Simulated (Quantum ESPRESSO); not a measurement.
# C (Diamond): converging a phonon run, part 4 of 4

Which settings are enough for the phonons of C (Diamond)?

Quantum ESPRESSO 7.5; DFT LDA, scalar-relativistic, plane waves, PseudoDojo norm-conserving pseudopotentials.

So far. Step 17 (Linear response at Γ, k mesh 14×14×14): The highest optical mode lies at 1321.8 cm⁻¹, +0.0 from the run before. The relaxed cell has a = 3.537 Å (conventional setting).

**18. Self-consistent run for the response, k mesh 16×16×16**

scf.in reads:

```
 &control
    calculation='scf',
    prefix='x',
    outdir='./tmp',
    pseudo_dir='./pseudo',
    tprnfor=.true.,
    tstress=.true.,
 /
 &system
    ibrav=2,
    celldm(1)=6.68488073,
    nat=2,
    ntyp=1,
    ecutwfc=90.0,
    occupations='fixed',
    nbnd=6,
 /
 &electrons
    conv_thr=1.0d-12,
    mixing_beta=0.7,
    electron_maxstep=100,
 /
ATOMIC_SPECIES
 C      12.0110  C.upf
ATOMIC_POSITIONS crystal
 C      0.500000000   0.500000000   0.500000000
 C      0.250000000   0.250000000   0.250000000
K_POINTS automatic
 16 16 16 0 0 0
```

Command:

```sh
$ OMP_NUM_THREADS=1 mpirun -n 4 pw.x -nk 4 -in scf.in > scf.out
```

The log of the run:

```text
[banners, grids, parts of the stress and lines that vanish by symmetry left out]
[banner, memory and clock lines left out]
Program PWSCF v.7.5

[...]
kinetic-energy cutoff     =      90.0000  Ry
     charge density cutoff     =     360.0000  Ry
     scf convergence threshold =      1.0E-12
[...]
Exchange-correlation= SLA  PW   NOGX NOGC
                           (   1   4   0   0   0   0   0)
[...]
48 Sym. Ops., with inversion, found (24 have fractional translation)
[...]
number of k points=   145
[...]
c_bands:  1 eigenvalues not converged
[...]
End of self-consistent calculation
[...]
highest occupied, lowest unoccupied level (ev):    13.5783   17.7817
!    total energy              =     -24.12932663 Ry
[...]
convergence has been achieved in  11 iterations
[...]
atom    1 type  1   force =     0.00000000    0.00000000    0.00000000
     atom    2 type  1   force =     0.00000000    0.00000000   -0.00000000
     Total force =     0.000000     Total SCF correction =     0.000000
[...]
total   stress  (Ry/bohr**3)                   (kbar)     P=       -0.19
[...]
XML data file, charge density, pseudopotentials, collected wavefunctions
```

Run time: 4.8 s. Hardware: 4 MPI ranks of Arm Neoverse V1, shared host; 19 s of CPU time.

**19. Linear response at Γ, k mesh 16×16×16**

It starts from a fresh copy of the ground state of step 18.

ph.in reads:

```
phonons
 &inputph
    prefix='x',
    outdir='./tmp',
    fildyn='s.dyn',
    tr2_ph=1.0d-18,
    epsil=.true.,
 /
0.000000000000 0.000000000000 0.000000000000
```

Command:

```sh
$ OMP_NUM_THREADS=1 mpirun -n 4 ph.x -nk 4 -in ph.in > ph.out
```

The log of the run:

```text
[banners, grids, parts of the stress and lines that vanish by symmetry left out]
[banner, memory and clock lines left out]
Program PHONON v.7.5

[...]
Exchange-correlation= PW
                           (   1   4   0   0   0   0   0)
[...]
kinetic-energy cut-off    =      90.0000  Ry
     charge density cut-off    =     360.0000  Ry
     convergence threshold     =      1.0E-18
[...]
Exchange-correlation= PW
                           (   1   4   0   0   0   0   0)
[...]
q = (   0.0000000   0.0000000   0.0000000 )
     49 Sym.Ops. (with q -> -q+G )
     G cutoff =  407.5023  (   8609 G-vectors)     FFT grid: ( 32, 32, 32)
     number of k points=   145
[...]
Mode symmetry, O_h (m-3m)  point group:
[...]
Dielectric constant
[...]
End of electric fields calculation
          Dielectric constant in cartesian axis
          (       5.704543252       0.000000000       0.000000000 )
[...]
Ey  (       -0.00000        0.00000       -0.00000 )
      Ez  (       -0.00000       -0.00000        0.00000 )
           atom    2  C     Mean Z*:        0.00000
      Ex  (        0.00000       -0.00000        0.00000 )
      Ey  (       -0.00000        0.00000        0.00000 )
      Ez  (        0.00000        0.00000        0.00000 )
          Effective charges Sum: Mean:        0.00000
[...]
Effective charges (d Force / dE) in cartesian axis with asr applied:
           atom    1  C     Mean Z*:       -0.00000
[...]
atom    2  C     Mean Z*:        0.00000
[...]
q = (    0.000000000   0.000000000   0.000000000 )
[...]
freq (    1) =      -0.037816 [THz] =      -1.261392 [cm-1]
     freq (    2) =      -0.037816 [THz] =      -1.261392 [cm-1]
     freq (    3) =      -0.037816 [THz] =      -1.261392 [cm-1]
     freq (    4) =      39.625936 [THz] =    1321.778965 [cm-1]
     freq (    5) =      39.625936 [THz] =    1321.778965 [cm-1]
     freq (    6) =      39.625936 [THz] =    1321.778965 [cm-1]
[...]
Mode symmetry, O_h (m-3m)  point group:
     freq (   1-   3) =         -1.3  [cm-1]   --> T_1u G_15  G_4- I
     freq (   4-   6) =       1321.8  [cm-1]   --> T_2g G_25' G_5+ R
```

Elapsed: 49 s, on 4 MPI ranks; 3.3 min of CPU time.

The highest optical mode lies at 1321.8 cm⁻¹, +0.0 from the run before.

**20. The series together: k divisions**

No sum rule. Series, by row:

```
k divisions (longest)  mode 1 (cm⁻¹)  mode 2 (cm⁻¹)  mode 3 (cm⁻¹)  mode 4 (cm⁻¹)  mode 5 (cm⁻¹)  mode 6 (cm⁻¹)  mean ε∞  pressure (GPa)  CPU time (s)
                    4           0.94           0.94           0.94           1350           1350           1350    7.215            1.07          21.5
                    6          -1.21          -1.21          -1.21           1325           1325           1325    5.991            0.05          32.7
                    8          -1.15          -1.15          -1.15           1322           1322           1322    5.759           -0.01            54
                   10          -1.14          -1.14          -1.14           1322           1322           1322    5.715           -0.02          75.7
                   12          -1.42          -1.42          -1.42           1322           1322           1322    5.706           -0.02         108.8
                   14          -1.24          -1.24          -1.24           1322           1322           1322    5.705           -0.02         153.4
                   16          -1.26          -1.26          -1.26           1322           1322           1322    5.705           -0.02           215
```

Shifts of the modes along the series. Frequency less that of the tightest run, optical mode 1 against k divisions:

```
k divisions  frequency less that of the tightest run, optical mode 1 (cm⁻¹)
       4.00                                                            28.4
       6.00                                                            2.87
       8.00                                                             0.3
      10.00                                                            0.03
      12.00                                                               0
      14.00                                                               0
      16.00                                                               0
```

The optical modes lie up to 28.4 cm⁻¹ from the reference run of the series, and 0.00 cm⁻¹ in the run next to it. These are the frequencies of ph.x before the sum rule.

**21. Outcome**

* space group after relaxation: Fd-3m
* volume per atom: 5.53 Å³
* gap on the k-mesh: 4.22 eV
* highest optical zone-centre mode (no LO-TO term): 1322 cm⁻¹
* mean high-frequency dielectric constant: 5.71
* imaginary optical modes at the zone centre (no q mesh in this session): none
* shift between the two tightest values of k divisions: 0 cm⁻¹

In words: The step to the tightest k divisions moves no mode (acoustic ones at Γ apart) by more than 0.05 cm⁻¹, and from k divisions 8 on these modes hold within 1 cm⁻¹ of the tightest run. Over the series in k divisions the highest listed mode runs from 1321.8 to 1350.2 cm⁻¹ and the CPU time spans a factor of 10. At the LDA level the optical modes of C (Diamond) at the zone centre lie at 1322 cm⁻¹. These are harmonic frequencies at zero temperature: anharmonic shifts and linewidths and thermal expansion are left out.

Computed beside measured:

| quantity | measured | LDA PseudoDojo norm-conserving, Quantum ESPRESSO |
| --- | --- | --- |
| lattice constant a (Å) | 3.567 | 3.537 (-0.8 %) |
| Raman mode, first-order diamond Raman … (cm⁻¹) | 1331.19 | 1322 (-0.7 %) |

Measured values from pmc:9553866 (2022) and pmc:8537231 (2021).

Verdict: The lattice constant a is off by -0.8 %: fair agreement. The Raman mode is off by -0.7 %: good agreement. The grades are ours: good and fair within 0.7 and 1.5 % for the lattice constant a and 3 and 7 % for the Raman mode. 1 further measured lines are left out: they lack a usable label, or no computed mode of their label or degeneracy could be paired (by label, or within 15 % without labels). Zero-point motion and thermal expansion (measured at up to 300 K) are not in the computed lattice constants and Raman mode.

[Host names and launcher messages were left out of these logs when they were recorded.]

[Logs are printed without paths, hosts, clocks, repeated set-up lines and the standing remarks that a program may print on its own settings, such as how far it seeks lower states.]

[Hosts, paths, dates, database ids (printed as entryN), source tags and the programs' standing remarks are cut or masked in the printed files.]
